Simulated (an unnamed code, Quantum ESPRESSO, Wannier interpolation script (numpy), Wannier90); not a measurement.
# ZnAg: intrinsic spin Hall effect, part 2 of 2

Aim: the intrinsic spin Hall conductivity of ZnAg and its change with filling.

unnamed code; PBE, plane waves, spinors with spin–orbit coupling; Wannier interpolation.

So far. Step 2 (Self-consistent run): The run, held to time reversal, converged; its Fermi energy lies at 15.03 eV on this program's zero. Step 3 (Overlaps and projections): The run wrote the overlaps, projections and energies for the next step.

## (5) Another try

Level of this step: Wannier interpolation of PBE plane-wave DFT on spinors with spin-orbit coupling, PAW potentials; rigid bands, intrinsic parts (Wannier interpolation script (numpy)).

One choice of the model is changed to see whether the results hang on it: a narrow outer window.

File berry.in:

```
seed = w
model = projections
fermi_energy = 15.03491
temperature = 300
threads = 2
electrons = 23
meshes = 12 12 6  30 30 15
reduce_mesh = true
frozen_window = 5.33 18.03
subspace_iterations = 15
spread_steps = 150
start = atomic
broadening = 0.1
outer_window = 5.33 33.00
bands_file = bands.tsv
path = 0 0 0  -0.33336924 0.33336924 0  -0.66663076 -0.33336924 -0  -0.5 -0.5 -0  0 0 0  -0.5 -0.5 0.5
check_window = 1.5
```

The run is started by

```sh
python berry.py berry.in
```

What it wrote:

```text
Wannier interpolation of Berry-phase quantities

 bands 82, functions 36, k-points 108 (6 6 3), neighbours 10
 states in the outer window: 36 to 40; frozen: 24 to 26
 subspace: Omega_I = 36.7179 A^2 after 15 iterations; least singular value of the projections 1.25e-06; spread descent 139 steps; share on the trial orbitals 0.9909
 total spread 62.1425 A^2
   n      centre (A)                     spread (A^2)
   1    1.6621    0.0000    1.1040     1.6963
   2    1.6621    0.0000    1.1040     1.6963
   3    1.6517    0.0000    1.1071     3.1587
   4    1.6517    0.0000    1.1071     3.1587
   5    1.6073    0.0000    1.0911     3.2590
   6    1.6073    0.0000    1.0911     3.2590
[...]
sums are averaged over 4 operations of the point group (2 with time reversal)
 Fermi level of the model for 23 electrons at 300 K: 14.8188 eV (-216 meV from the typed one)

 bands on the path within 1.5 eV of the Fermi level: miss against the run's own, r.m.s. 91.8 meV, largest 384 meV (359 levels)
 model ready after 30 s

 anomalous Hall conductivity at the Fermi level (S/cm)
   mesh            T = 0: yz          zx          xy    |  T: yz          zx          xy       seconds   points summed
   12   12    6          0.0         0.0         0.0  |         0.0         0.0         0.0       1.3       864
   30   30   15          0.0         0.0         0.0  |         0.0         0.0         0.0       5.8      4212
 mesh 12 12 6: spin Hall z:xy x:yz y:zx       2.3       5.7     329.6; orbital    -253.8    -134.8    1040.3; Nernst   0.000   0.000   0.000
 mesh 30 30 15: spin Hall z:xy x:yz y:zx      71.6     136.8     125.3; orbital    -260.1    -138.3     753.7; Nernst   0.000   0.000   0.000
 largest part removed by the averaging on the shifted mesh 12 12 6 (noise of model and mesh): ahc 231, shc 374, ohc 793

 at the Fermi level, T = 300 K: states below 22.977, density of states 0.703 /eV a cell
[...]
plasma energies xx yy zz (eV):    9.640    9.640    8.715
[...]
spin Hall conductivity ((hbar/e) S/cm); rows current, columns field
   x         0.0       49.8        0.0
          -103.8        0.0      136.8
             0.0      -32.0        0.0
   y      -286.3        0.0     -266.0
             0.0      -55.3        0.0
           125.3        0.0      -62.2
   z         0.0       71.6        0.0
           -60.3        0.0      -33.2
             0.0      110.4        0.0
 orbital (atom-centred) Hall conductivity ((hbar/e) S/cm); rows current, columns field
   x         0.0      -27.7        0.0
            16.1        0.0     -138.3
             0.0     -737.8        0.0
   y        19.5        0.0      160.6
             0.0       33.1        0.0
           753.7        0.0      -59.1
   z         0.0     -260.1        0.0
           247.6        0.0      -34.1
             0.0      -12.7        0.0
 Berry curvature dipole D_ab:   0.0000   0.1562   0.0000   0.1026   0.0000  -0.1640   0.0000   0.0229   0.0000

[...]
done after 37 s
```

It took 37 s on 2 threads of Arm Neoverse V2, shared host; peak memory 0.59 GiB.

This step gave:

```
gauge-invariant spread                             : 36.72 Å²
miss along the path near the Fermi energy, r.m.s.  : 0.09176 eV
miss along the path near the Fermi energy, largest : 0.3836 eV
total spread                                       : 62.14 Å²
```

The miss along the path goes from 64 to 92 meV r.m.s. That is beyond the limits, so its sums don't count.

## (6) A variant

One choice of the model is changed to see whether the results hang on it: a long subspace iteration.

berry.in: that of step 5 with these lines changed.

```diff
@@ -8,4 +8,4 @@
 reduce_mesh = true
+outer_window = 5.33 53.36
 frozen_window = 5.33 18.03
-subspace_iterations = 15
 spread_steps = 150
@@ -13,3 +13,3 @@
 broadening = 0.1
-outer_window = 5.33 33.00
+subspace_iterations = 120
 bands_file = bands.tsv
```

The run is started by

```sh
python berry.py berry.in
```

What it wrote:

```text
Wannier interpolation of Berry-phase quantities

 bands 82, functions 36, k-points 108 (6 6 3), neighbours 10
 states in the outer window: 62 to 72; frozen: 24 to 26
 subspace: Omega_I = 22.1321 A^2 after 120 iterations; least singular value of the projections 9.39e-02; spread descent 150 steps; share on the trial orbitals 0.9908
 total spread 28.5779 A^2
   n      centre (A)                     spread (A^2)
   1    1.8802   -0.3097    0.6500     1.0269
   2    1.8789    0.3173    0.6544     1.0261
   3    1.8827   -0.3797    1.5189     1.0375
   4    1.8788    0.3796    1.5172     1.0362
   5    0.9291   -0.0021    1.0816     1.0092
   6    0.9284    0.0004    1.0814     1.0076
[...]
sums are averaged over 4 operations of the point group (2 with time reversal)
 Fermi level of the model for 23 electrons at 300 K: 14.7011 eV (-334 meV from the typed one)

 bands on the path within 1.5 eV of the Fermi level: miss against the run's own, r.m.s. 64.3 meV, largest 144 meV (358 levels)
 model ready after 58 s

 anomalous Hall conductivity at the Fermi level (S/cm)
   mesh            T = 0: yz          zx          xy    |  T: yz          zx          xy       seconds   points summed
   12   12    6          0.0         0.0         0.0  |         0.0         0.0         0.0       1.3       864
   30   30   15          0.0         0.0         0.0  |         0.0         0.0         0.0       6.0      4212
 mesh 12 12 6: spin Hall z:xy x:yz y:zx      78.4       0.6     -30.7; orbital    -637.8    -503.0     618.7; Nernst   0.000   0.000   0.000
 mesh 30 30 15: spin Hall z:xy x:yz y:zx      39.5      -0.6       3.2; orbital    -556.7    -530.9     298.2; Nernst   0.000   0.000   0.000
 largest part removed by the averaging on the shifted mesh 12 12 6 (noise of model and mesh): ahc 13, shc 90, ohc 827

 at the Fermi level, T = 300 K: states below 22.942, density of states 0.768 /eV a cell
[...]
plasma energies xx yy zz (eV):   10.014   10.061    8.895
[...]
spin Hall conductivity ((hbar/e) S/cm); rows current, columns field
   x         0.0        5.0        0.0
            18.8        0.0       -0.6
             0.0       48.8        0.0
   y        27.7        0.0       42.7
             0.0        3.1        0.0
             3.2        0.0      -13.1
   z         0.0       39.5        0.0
           -43.4        0.0      -15.4
             0.0        0.5        0.0
 orbital (atom-centred) Hall conductivity ((hbar/e) S/cm); rows current, columns field
   x         0.0        9.5        0.0
            -6.7        0.0     -530.9
             0.0     -284.9        0.0
   y        -2.9        0.0      530.7
             0.0        3.7        0.0
           298.2        0.0       11.7
   z         0.0     -556.7        0.0
           545.2        0.0       -0.5
             0.0        4.0        0.0
 Berry curvature dipole D_ab:   0.0000  -0.1608   0.0000  -0.0044   0.0000   0.0365   0.0000  -0.0586   0.0000

[...]
done after 66 s
```

The job ended after 66 s (2 threads; peak memory 0.59 GiB).

This step gave:

```
gauge-invariant spread                             : 22.13 Å²
miss along the path near the Fermi energy, r.m.s.  : 0.06432 eV
miss along the path near the Fermi energy, largest : 0.1440 eV
total spread                                       : 28.58 Å²
```

The miss along the path goes from 64 to 64 meV r.m.s. That is beyond the limits, so its sums don't count.

## (7) Outcome

```yaml
hall_conductivities: none obtained
```

**Reading.** No Hall value is taken from this chain: the model missed its limits, as told above.

[Logs and program files are shortened in this print: banners, set-up blocks, solver, clock and traceback lines can be left out without a mark of their own.]

[Logs are printed without paths, hosts, clocks, repeated set-up lines and the standing remarks that a program may print on its own settings, such as how far it seeks lower states.]

[Hosts, paths, dates, database ids (printed as entryN), source tags and the programs' standing remarks are cut or masked in the printed files.]

[Where a cell is said to come from a database of computed structures, the database is the Materials Project.]

[Lattice constants of own cells that a recipe calls measured were typed without a cited source.]

[This study's Quantum ESPRESSO runs used version 7.5.]
